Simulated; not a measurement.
## ZnO (zincite): band edges against volume

Aim: follow the gap, extrema and masses of ZnO (zincite) with volume.

Method: DFT PBE, scalar-relativistic, plane waves, PAW.

## (1) The structure

It takes space group P6_3mc (No. 186, hexagonal). The conventional cell has a = 3.249 Å, b = 3.249 Å, c = 5.206 Å, α = 90.00°, β = 90.00°, γ = 120.00°. Zn has 4 O at 1.97 to 1.98 Å nearest. O has 4 Zn at 1.97 to 1.98 Å nearest. Farther neighbours and most contacts between anions are not listed.

## (2) Run at the given cell

The cell keeps its given size, so that the results do not carry the functional's error in volume. The ions relax in it.

The input, input.yaml:

```yaml
crystal:
  lattice:
    - [3.249308, 0.0, 0.0]
    - [-1.624654, 2.813983, 0.0]
    - [0.0, 0.0, 5.205709]
  atoms:
    - { symbol: Zn, position: [0.333333, 0.666667, 0.5] }
    - { symbol: Zn, position: [0.666667, 0.333333, 0.0] }
    - { symbol: O, position: [0.666667, 0.333333, 0.37901] }
    - { symbol: O, position: [0.333333, 0.666667, 0.87901] }
kpoints:
  mp_grid: { grid: [9, 9, 6] }
hamiltonian:
  xc: pbe
scf:
  occupations: { method: gaussian, width: 0.02 }
output:
  forces: true
  stress: true
  eigenvalues: true
  populations: true
relax:
  adjacent_minimum: "off"
  f_tol: 0.001
  max_steps: 60
```

Command:

```
> dft run input.yaml --threads 4 --pin off --max-ram 8192MiB --backend cpu --events-out ev --progress --plain --runs-dir out
```

Numbers of over 12 decimals in the logs are rounded to 6 here.

The log of the run:

```text
Warning: the atoms were moved onto the symmetric positions of the space group found under crystal.symmetry.tolerance 1.0e-5 (fractional; no operation is sought that the atoms, as they stand in a round, miss by more than twice it, and no atom is moved by as much as it), and the run uses the moved positions. Before a round's move an operation carried an atom to 3.25e-6 Å from where it should land, the largest such dist [...]
Warning: output.stress: scf.convergence.dr2_threshold = 1e-9 eV (the default of a walk held to its f_tol) is looser than the 4e-10 eV advised for a printed stress (1e-10 eV for each atom of the cell: 4). What an SCF threshold leaves in a stress goes as its square root, and in the free energy as the threshold itself, and one threshold admits the most on a small cell: [figures from the program's tests cut] Every solve  [...]
Engine: dft, aarch64-unknown-linux-gnu
Pseudopotentials: kind: paw
Pseudopotential: Zn, paw, valence charge 12, recommended cutoff 420 eV (normal), Zn.paw
Pseudopotential: O, paw, valence charge 6, recommended cutoff 420 eV (normal), O.paw
Functional definition: PBE
  parameter kappa = 0.804
  parameter beta = 0.066725
  exchange = pbe_x(kappa = kappa, mu = beta*pi^2/3)
  correlation = pbe_c(beta = beta)
Crystal: 4 atoms, lattice volume = 47.598 Å³
Basis set: ecut = 420 eV, 941 PW (Γ), exchange–correlation on 48×48×72 points (8 copies of the dense FFT grid, shifted against one another)
Bands: 22, of which v1, the nominal top of the filled ones, is band 18 counted from 1 (17 counted from 0)
Symmetry: 12 space group operations
Space group: P63mc (ITA 186), of the structure as read, at distance tolerance 3.6e-5 Å
k-points: 48 of 486 (time reversal used)
Non-local potential: Zn, projectors of the file, l = 0: 2, l = 1: 2, l = 2: 3, l = 3: 1
Non-local potential: O, projectors of the file, l = 0: 2, l = 1: 2, l = 2: 1
PAW form: soft (Blöchl's): semilocal exchange-correlation on the pseudo side does not see the compensation charge
PAW one-centre angular grid: Zn, 590 points (default); XC on 64 Gauss nodes
PAW one-centre angular grid: O, 110 points (default); XC on 64 Gauss nodes
Initial density: superposition of atomic densities (neutral atoms: chi_scale 0, normalization atom), corrected by the library's trained network
Initial wavefunctions: pseudopotential atomic-orbital guess
Functional: x = pbe(κ = 0.804, μ = 0.219515), c = pbe(β = 0.066725)
SCF iter   1: F=—  HF=-7773.665158 eV  |F-HF|=—  |Δ(HF+E_count)|=         —  Δρ=6.58e-4  dr2=6.12e-5  ethr=1.77e-3  ⟨swp⟩=6.0  Hψ=4788  notcnv=0
preconditioner: auto → Resta (q_TF=auto, 2.604 Å⁻¹)  ε∞=7.5  [insulator: Δε(μ)=0.806 eV  Ē_g=12.691 eV  σ=0.020 eV  W_gap=1.00  n_scr=22 (ndim 8)  ℏωp=32.3 eV  f_vac=0.035  D(μ)=0.00/eV (n_scr^D=0)  ε∞_Penn≈7.5]
SCF iter   2: F=—  HF=-7773.666350 eV  |F-HF|=—  |Δ(HF+E_count)|=   1.19e-3  Δρ=4.10e-4  dr2=2.71e-5  ethr=1.70e-7  ⟨swp⟩=2.9  Hψ=2774  notcnv=0
SCF iter   3: F=—  HF=-7773.666429 eV  |F-HF|=—  |Δ(HF+E_count)|=   7.92e-5  Δρ=2.34e-4  dr2=1.15e-5  ethr=7.52e-8  ⟨swp⟩=2.0  Hψ=1822  notcnv=0
SCF iter   4: F=—  HF=-7773.666467 eV  |F-HF|=—  |Δ(HF+E_count)|=   3.84e-5  Δρ=9.28e-5  dr2=2.00e-6  ethr=3.19e-8  ⟨swp⟩=2.0  Hψ=1800  notcnv=0
SCF iter   5: F=—  HF=-7773.666473 eV  |F-HF|=—  |Δ(HF+E_count)|=   5.67e-6  Δρ=2.41e-5  dr2=1.73e-7  ethr=5.57e-9  ⟨swp⟩=2.0  Hψ=1839  notcnv=0
SCF iter   6: F=-7773.666474 eV  HF=-7773.666474 eV  |F-HF|=5.06e-8  |Δ(HF+E_count)|=   4.00e-7  Δρ=1.30e-5  dr2=5.94e-8  ethr=2.78e-10  ⟨swp⟩=5.3  Hψ=4756  notcnv=0
SCF 1 converged in 6 iterations: F = -7773.666474 eV  dr2 = 5.94e-8
  greatest PAW one-centre occupation: 0.987 electrons in one spin orbital (limit 2), on the Zn atom at site 1 (counted from 0), in its partial waves of l = 2
relax step   1: F+E_penalty+E_count = -7773.66647356 eV  Δ(F+E_penalty+E_count) = +0.000e0 eV  max|allowed force component| = 6.982e-2 eV/Å  Δτ_max = 0.0000 Å  (6 SCF iters, dr2 threshold 1.00e-7 eV, accepted)
Initial density: handed on by an earlier stage of this run
Initial wavefunctions: those handed on with the density
iter 1 solved again at ethr=2.80e-8 eV; its pass at ethr=3.10e-3 eV (dr2=1.01e-5 eV) is discarded
SCF iter   1: F=—  HF=-7773.666676 eV  |F-HF|=—  |Δ(HF+E_count)|=         —  Δρ=2.27e-4  dr2=1.05e-5  ethr=2.80e-8  ⟨swp⟩=2.0  Hψ=3578  notcnv=0
preconditioner: auto → Resta (q_TF=auto, 2.604 Å⁻¹)  ε∞=7.5  [insulator: Δε(μ)=0.804 eV  Ē_g=12.689 eV  σ=0.020 eV  W_gap=1.00  n_scr=22 (ndim 8)  ℏωp=32.3 eV  f_vac=0.035  D(μ)=0.00/eV (n_scr^D=0)  ε∞_Penn≈7.5]
SCF iter   2: F=—  HF=-7773.666723 eV  |F-HF|=—  |Δ(HF+E_count)|=   4.63e-5  Δρ=1.09e-4  dr2=2.57e-6  ethr=2.80e-8  ⟨swp⟩=2.6  Hψ=1911  notcnv=0
SCF iter   3: F=-7773.666722 eV  HF=-7773.666722 eV  |F-HF|=6.46e-9  |Δ(HF+E_count)|=   7.49e-7  Δρ=1.28e-5  dr2=5.56e-8  ethr=8.46e-10  ⟨swp⟩=3.2  Hψ=4784  notcnv=0
SCF 2 converged in 3 iterations: F = -7773.666722 eV  dr2 = 5.56e-8
  greatest PAW one-centre occupation: 0.987 electrons in one spin orbital (limit 2), on the Zn atom at site 0 (counted from 0), in its partial waves of l = 2
relax step   2: F+E_penalty+E_count = -7773.66672181 eV  Δ(F+E_penalty+E_count) = -2.483e-4 eV  max|allowed force component| = 5.632e-2 eV/Å  Δτ_max = 0.0010 Å  (3 SCF iters, dr2 threshold 3.05e-7 eV, accepted)
SCF iter   1: F=—  HF=-7773.667242 eV  |F-HF|=—  |Δ(HF+E_count)|=         —  Δρ=9.51e-4  dr2=1.83e-4  ethr=5.07e-6  ⟨swp⟩=3.1  Hψ=3049  notcnv=0
preconditioner: auto → Resta (q_TF=auto, 2.604 Å⁻¹)  ε∞=7.5  [insulator: Δε(μ)=0.804 eV  Ē_g=12.691 eV  σ=0.020 eV  W_gap=1.00  n_scr=22 (ndim 8)  ℏωp=32.3 eV  f_vac=0.034  D(μ)=0.00/eV (n_scr^D=0)  ε∞_Penn≈7.5]
SCF iter   2: F=—  HF=-7773.667214 eV  |F-HF|=—  |Δ(HF+E_count)|=   2.80e-5  Δρ=4.54e-4  dr2=4.40e-5  ethr=5.07e-7  ⟨swp⟩=2.1  Hψ=2130  notcnv=0
SCF iter   3: F=—  HF=-7773.667200 eV  |F-HF|=—  |Δ(HF+E_count)|=   1.32e-5  Δρ=4.84e-5  dr2=8.25e-7  ethr=1.22e-7  ⟨swp⟩=2.0  Hψ=1776  notcnv=0
SCF iter   4: F=—  HF=-7773.667201 eV  |F-HF|=—  |Δ(HF+E_count)|=   1.05e-6  Δρ=4.94e-5  dr2=6.75e-7  ethr=5.51e-10  ⟨swp⟩=6.0  Hψ=5248  notcnv=0
SCF iter   5: F=-7773.667201 eV  HF=-7773.667201 eV  |F-HF|=2.83e-9  |Δ(HF+E_count)|=   4.40e-7  Δρ=8.03e-6  dr2=3.19e-8  ethr=5.51e-10  ⟨swp⟩=3.0  Hψ=4744  notcnv=0
SCF 3 converged in 5 iterations: F = -7773.667201 eV  dr2 = 3.19e-8
relax step   3: F+E_penalty+E_count = -7773.66720094 eV  Δ(F+E_penalty+E_count) = -4.791e-4 eV  max|allowed force component| = 2.348e-3 eV/Å  Δτ_max = 0.0041 Å  (5 SCF iters, dr2 threshold 1.98e-7 eV, accepted)
[...]
relax step   4: F+E_penalty+E_count = -7773.66720095 eV  Δ(F+E_penalty+E_count) = -1.121e-8 eV  max|allowed force component| = 2.366e-3 eV/Å  Δτ_max = 0.0000 Å  (4 SCF iters, accepted)
SCF iter   1: F=—  HF=-7773.667163 eV  |F-HF|=—  |Δ(HF+E_count)|=         —  Δρ=4.65e-5  dr2=4.19e-7  ethr=1.14e-8  ⟨swp⟩=2.0  Hψ=2693  notcnv=0
SCF iter   2: F=—  HF=-7773.667202 eV  |F-HF|=—  |Δ(HF+E_count)|=   3.88e-5  Δρ=2.18e-5  dr2=1.03e-7  ethr=1.16e-9  ⟨swp⟩=2.0  Hψ=2269  notcnv=0
SCF iter   3: F=—  HF=-7773.667202 eV  |F-HF|=—  |Δ(HF+E_count)|=   2.68e-8  Δρ=5.30e-6  dr2=9.05e-9  ethr=2.87e-10  ⟨swp⟩=2.0  Hψ=1802  notcnv=0
SCF iter   4: F=—  HF=-7773.667202 eV  |F-HF|=—  |Δ(HF+E_count)|=  2.15e-10  Δρ=1.66e-6  dr2=1.03e-9  ethr=2.51e-11  ⟨swp⟩=2.0  Hψ=1888  notcnv=0
SCF iter   5: F=-7773.667202 eV  HF=-7773.667202 eV  |F-HF|=5.18e-11  |Δ(HF+E_count)|=  3.82e-10  Δρ=7.89e-7  dr2=2.67e-10  ethr=2.78e-12  ⟨swp⟩=4.0  Hψ=3762  notcnv=0
SCF 5 converged in 5 iterations: F = -7773.667202 eV  dr2 = 2.67e-10
relax step   5: F+E_penalty+E_count = -7773.66720182 eV  Δ(F+E_penalty+E_count) = -8.696e-7 eV  max|allowed force component| = 1.309e-4 eV/Å  Δτ_max = 0.0002 Å  (5 SCF iters, accepted)
SCF converged after 5 iterations
Free energy (F): -7773.667202 eV
Harris-Foulkes:  -7773.667202 eV  (|F-HF|=5.18e-11)
Internal energy: -7773.667202 eV  (E = F + TS)
E sigma→0 (E₀):  -7773.667202 eV
Fermi energy:    7.626940 eV
--- Per-component energies (eV) ---
  E_band       = 65.632885
  E_kinetic    = 611.968909
  E_local      = -4003.393950  (includes V_loc(G=0)·N_el)
  E_nonlocal   = 1335.432534
  E_hartree    = 1645.533974
  E_xc         = -420.047243
  E_vxc        = -289.984786  (∫ρ·V_xc dr)
  E_paw        = -3980.538488  (= ΣΔE_a)
  E_vpaw       = -879.462124  (= ΣTr[D̂ρ^β])
  E_aug_tail   = 0.004237  (compensation charges beyond the density's cutoff)
  E_ewald      = -2962.627175
  E_smearing   = -0.000000  (= −TS)
  E_closure    = 0.000000  (closes the sum)
  Σ components = -7773.667202   (vs F -7773.667202, Δ=0.00e0)
--- Forces (eV/Å), atoms counted from 1 ---
  atom   1  Zn    -0.00000000    -0.00000000     0.00013542
  atom   2  Zn     0.00000000     0.00000000     0.00013542
  atom   3  O      0.00000000    -0.00000000    -0.00012643
  atom   4  O     -0.00000000     0.00000000    -0.00012643
  max |Σ_I F_I| component: 1.80e-5 eV/Å
--- Stress (GPa, compression-positive) ---
        4.662895       0.000000       0.000000
        0.000000       4.662895      -0.000000
        0.000000       0.000000       5.376426
  P = ⅓ Tr σ = 4.9007 GPa (49.007 kbar)
--- Band table (eV; the first three rows and the last of 48) ---
  k-point 0: bands = [... 14 lower, 6.4321, 7.1373, 7.2250, 7.2250, 8.0285, 12.4425, 15.4796, 20.0965]
  k-point 1: bands = [... 14 lower, 6.4862, 6.5855, 7.1726, 7.1726, 8.6720, 12.2118, 15.6857, 20.0991]
  k-point 2: bands = [... 14 lower, 6.6338, 6.6338, 7.0305, 7.0305, 9.6768, 11.5850, 16.3014, 18.7691]
  k-point 47: bands = [... 14 lower, 4.5278, 4.5278, 6.0041, 6.0041, 15.2475, 15.2475, 15.2611, 15.2611]
--- Relaxed structure (5 steps of the walk, 5 accepted, 0 SCFs on fresh bases) ---
  F+E_penalty+E_count = -7773.66720182 eV   max|allowed force component| = 1.309e-4 eV/Å
  atoms:
    - { symbol: Zn, position: [0.333333, 0.666667, 0.498984] }
    - { symbol: Zn, position: [0.666667, 0.333333, -0.00101554] }
    - { symbol: O, position: [0.666667, 0.333333, 0.380026] }
    - { symbol: O, position: [0.333333, 0.666667, 0.880026] }
--- Löwdin populations: 4 sites ---
  site symbol       q [e]
     0     Zn     10.5734
     1     Zn     10.5734
     2      O      7.2543
     3      O      7.2543
  spilling = 0.009572 (of n_electrons = 36.000000)
```

Elapsed: 6.2 s, on 4 threads of Arm Neoverse V1, shared host; peak memory 0.41 GiB; 23 s of CPU time.

The steps of the relaxation:

```
step  energy less that of the first step (eV)  largest force component (eV/Å)
   1                                   0.0000                          0.0698
   2                                  -0.0002                          0.0563
   3                                  -0.0007                          0.0023
   4                                  -0.0007                          0.0024
   5                                  -0.0007                          0.0001
```

The run keeps the 12 symmetry operations that it works with, so distortions that break them were not tested.

Final coordinates:

```xyz
4
Lattice="3.2493 0.0000 0.0000 -1.6247 2.8140 0.0000 0.0000 0.0000 5.2057" Properties=species:S:1:pos:R:3 pbc="T T T"
Zn    0.0000    1.8760    2.5976
Zn    1.6247    0.9380   -0.0053
O     1.6247    0.9380    1.9783
O     0.0000    1.8760    4.5812
```

This step gave:

| Item | Value |
| --- | --- |
| free energy | -7773.6672 eV |
| pressure | 4.901 GPa |
| energy per atom | -1943.4168 eV |
| volume per atom | 11.90 Å³ |
| VBM k | 0, 0, 0 |
| CBM k | 0, 0, 0 |
| gap on the ground-state mesh | 0.8035 eV |
| direct gap on the ground-state mesh | 0.8035 eV |

First to last step the energy falls by 0.001 eV; the largest move, 0.005 Å, is that of Zn1 and 3 other atoms alike.

## (3) Another volume, V/V0 1.06

Only what the input leaves free is relaxed, among it some of the cell's degrees of freedom.

The next volume of the series.

The cell differs from the one that the last finished run ended in (a 3.249 → 3.313 Å, b 3.249 → 3.313 Å, c 5.206 → 5.308 Å).

The input, input.yaml:

```yaml
crystal:
  lattice:
    - [3.3130359403, 0.0, 0.0]
    - [-1.6565179701, 2.8691732879, 0.0]
    - [0.0, 0.0, 5.3078076462]
  atoms:
    - { symbol: Zn, position: [0.3333333333, 0.6666666667, 0.4989844644] }
    - { symbol: Zn, position: [0.6666666667, 0.3333333333, -0.0010155356] }
    - { symbol: O, position: [0.6666666667, 0.3333333333, 0.3800255356] }
    - { symbol: O, position: [0.3333333333, 0.6666666667, 0.8800255356] }
kpoints:
  mp_grid: { grid: [9, 9, 6] }
hamiltonian:
  xc: pbe
scf:
  occupations: { method: gaussian, width: 0.02 }
output:
  forces: true
  stress: true
  eigenvalues: true
relax:
  adjacent_minimum: "off"
  f_tol: 0.001
  max_steps: 60
  cell: { stress_tol: 0.02, fix: [volume] }
```

The log of the run:

```text
[...]
Crystal: 4 atoms, lattice volume = 50.454 Å³
Basis set: ecut = 420 eV, 989 PW (Γ), exchange–correlation on 48×48×72 points (8 copies of the dense FFT grid, shifted against one another)
Bands: 22, of which v1, the nominal top of the filled ones, is band 18 counted from 1 (17 counted from 0)
Symmetry: 12 space group operations
[...]
k-points: 48 of 486 (time reversal used)
[...]
cell:  # Å, volume = 50.4543 Å³
    - [3.304649, -2.8794380674466434e-11, 0]
    - [-1.652324, 2.861910, -1.3474322849349655e-19]
    - [0, -2.49267320826413e-19, 5.334784]
  atoms:
    - { symbol: Zn, position: [0.333333, 0.666667, 0.499960] }
    - { symbol: Zn, position: [0.666667, 0.333333, -3.985341138270042e-5] }
    - { symbol: O, position: [0.666667, 0.333333, 0.379050] }
    - { symbol: O, position: [0.333333, 0.666667, 0.879050] }
[key lines of the parts left out:]
SCF converged after 7 iterations
Free energy (F): -7773.682522 eV
Fermi energy:    6.734436 eV
P = ⅓ Tr σ = -2.8208 GPa (-28.208 kbar)
```

Elapsed: 10 s, on 4 threads; peak memory 0.41 GiB; 38 s of CPU time.

The steps of the relaxation:

```
step  energy less that of the first step (eV)  largest force component (eV/Å)  pressure (GPa)  volume (Å³)
   1                                   0.0000                          0.0056           -2.83        50.45
   2                                  -0.0005                          0.0083           -2.83        50.45
   3                                  -0.0006                          0.0073           -2.82        50.45
   4                                  -0.0006                          0.0010           -2.82        50.45
  5*                                  -0.0005                          0.0009           -2.82        50.45
   6                                  -0.0005                          0.0000           -2.82        50.45
  7*                                  -0.0005                          0.0000           -2.82        50.45
```

Relaxation steps marked * repeat the geometry before them on a plane-wave basis chosen anew for their cell, so energy and pressure can jump there.

Forces are held to the 12 operations that the run works with; a distortion that breaks them can't arise in this run.

```
conventional cell, symmetrised  before  after  change
                         a (Å)   3.313  3.305  -0.3 %
                         b (Å)   3.313  3.305  -0.3 %
                         c (Å)   5.308  5.335  +0.5 %
              volume (Å³/atom)   12.61  12.61  +0.0 %
```

The relaxed structure:

```xyz
4
Lattice="3.3046 0.0000 0.0000 -1.6523 2.8619 0.0000 0.0000 0.0000 5.3348" Properties=species:S:1:pos:R:3 pbc="T T T"
Zn    0.0000    1.9079    2.6672
Zn    1.6523    0.9540   -0.0002
O     1.6523    0.9540    2.0221
O     0.0000    1.9079    4.6895
```

## (4) Band mesh and path, V/V0 1.06

Transport needs the bands over the whole zone. They are solved at fixed density on 18×18×8 points, with empty bands.

The input, input.yaml:

```yaml
crystal:
  lattice:
    - [3.3046487679, 0.0, 0.0]
    - [-1.6523243839, 2.8619097836, 0.0]
    - [0.0, 0.0, 5.3347841833]
  atoms:
    - { symbol: Zn, position: [0.3333333333, 0.6666666667, 0.4999601466] }
    - { symbol: Zn, position: [0.6666666667, 0.3333333333, -3.98534e-05] }
    - { symbol: O, position: [0.6666666667, 0.3333333333, 0.3790498534] }
    - { symbol: O, position: [0.3333333333, 0.6666666667, 0.8790498534] }
kpoints:
  mp_grid: { grid: [9, 9, 6] }
  band_path:
    path:
      - [[0.0, 0.0, 0.0], [0.5, 0.0, 0.0], [0.33333333, 0.33333333, 0.0], [0.0, 0.0, 0.0], [0.0, 0.0, 0.5], [0.5, 0.0, 0.5], [0.33333333, 0.33333333, 0.5], [0.0, 0.0, 0.5]]
      - [[0.5, 0.0, 0.5], [0.5, 0.0, 0.0]]
      - [[0.33333333, 0.33333333, 0.5], [0.33333333, 0.33333333, 0.0]]
    npoints: 8
hamiltonian:
  xc: pbe
scf:
  occupations: { method: gaussian, width: 0.01 }
  n_extra_bands: 10
output:
  eigenvalues: true
  boltztrap: { nscf_kmesh: [18, 18, 8] }
checkpoint:
  read: start.run
  write: ck
  compress: false
  write_wavefunctions: false
  write_every: 100000
```

The log of the run:

```text
Warning: checkpoint.read: basis.xc_grid differs: saved 2, current 1 (points along each axis for each point of the dense box; where the key is left out runs that use forces, runs that use the stress, dielectric runs by a finite field, finite-displacement phonons, runs of phonons.displacement_patterns under a GGA or a meta-GGA, phonons by method: dfpt, dielectric runs by the response, runs on support functions, runs on [...]
[...]
Crystal: 4 atoms, lattice volume = 50.454 Å³
Basis set: ecut = 420 eV, 989 PW (Γ)
Bands: 28, of which v1, the nominal top of the filled ones, is band 18 counted from 1 (17 counted from 0)
Symmetry: 12 space group operations
[...]
k-points: 48 of 486 (time reversal used)
[...]
SCF iter   2: F=-7773.682655 eV  HF=-7773.682655 eV  |F-HF|=3.45e-9  |Δ(HF+E_count)|=   7.83e-9  Δρ=4.22e-6  dr2=2.22e-9  ethr=2.27e-11  ⟨swp⟩=4.3  Hψ=4038  notcnv=0
SCF 1 converged in 2 iterations: F = -7773.682655 eV  dr2 = 2.22e-9
[...]
NSCF: frozen V_eff on 75 k-points
[...]
SCF converged after 2 iterations
Free energy (F): -7773.682655 eV
[...]
Internal energy: -7773.682655 eV  (E = F + TS)
E sigma→0 (E₀):  -7773.682655 eV
Fermi energy:    6.734285 eV
[...]
--- Band table (eV; the first three rows and the last of 48) ---
  k-point 0: bands = [... 14 lower, 5.6553, 6.3070, 6.3796, 6.3796, 7.0889, 11.4059, 14.3785, 19.0159, ... 6 higher]
  k-point 1: bands = [... 14 lower, 5.7046, 5.7391, 6.3320, 6.3320, 7.7375, 11.1769, 14.5875, 19.0229, ... 6 higher]
  k-point 2: bands = [... 14 lower, 5.8392, 5.8392, 6.2015, 6.2015, 8.7139, 10.5615, 15.2008, 17.5855, ... 6 higher]
  k-point 47: bands = [... 14 lower, 3.8709, 3.8709, 5.2390, 5.2390, 14.0505, 14.0505, 14.3036, 14.3036, ... 6 higher]
```

It took 7.1 s on 4 threads; peak memory 0.38 GiB; 27 s of CPU time.

This step gave:

| Property | Result |
| --- | --- |
| free energy | -7773.6827 eV |
| energy per atom | -1943.4207 eV |

The electronic bands at the labelled points (eV, zero at the Fermi level of the run; v1 is the highest filled band, c1 the lowest empty one):

```
    point     v4     v3     v2     v1    c1    c2
        Γ  -1.08  -0.43  -0.35  -0.35  0.35  4.67
  halfway  -2.04  -1.73  -0.82  -0.72  2.78  6.40
        M  -3.01  -2.42  -1.55  -1.12  5.18  6.45
  halfway  -3.27  -2.58  -1.77  -1.47  5.83  6.98
        K  -3.79  -2.14  -2.14  -1.95  7.00  7.00
  halfway  -2.58  -1.95  -0.96  -0.92  3.33  6.76
        Γ  -1.08  -0.43  -0.35  -0.35  0.35  4.67
  halfway  -0.97  -0.97  -0.46  -0.46  1.48  4.17
        A  -0.71  -0.71  -0.71  -0.71  2.96  2.96
  halfway  -1.58  -1.58  -1.21  -1.21  4.27  4.27
        L  -1.73  -1.73  -1.63  -1.63  5.26  5.26
  halfway  -2.33  -2.33  -1.53  -1.53  5.99  5.99
        H  -2.86  -2.86  -1.50  -1.50  7.32  7.32
  halfway  -1.65  -1.65  -1.47  -1.47  4.65  4.65
        A  -0.71  -0.71  -0.71  -0.71  2.96  2.96
jump to L  -1.73  -1.73  -1.63  -1.63  5.26  5.26
  halfway  -2.46  -2.21  -1.41  -1.29  4.99  6.07
        M  -3.01  -2.42  -1.55  -1.12  5.18  6.45
jump to H  -2.86  -2.86  -1.50  -1.50  7.32  7.32
  halfway  -3.55  -2.22  -1.81  -1.81  7.10  7.10
        K  -3.79  -2.14  -2.14  -1.95  7.00  7.00
```

On this path the gap is direct, 0.71 eV, with the valence top at Γ and the conduction bottom at Γ.

[end of part 1 of 4]

[Launcher and loader lines and one remark on files are left out of these logs.]

[Logs are printed without paths, hosts, clocks, repeated set-up lines and the standing remarks that a program may print on its own settings, such as how far it seeks lower states.]

[Hosts, paths, dates, database ids (printed as entryN), source tags and the programs' standing remarks are cut or masked in the printed files.]
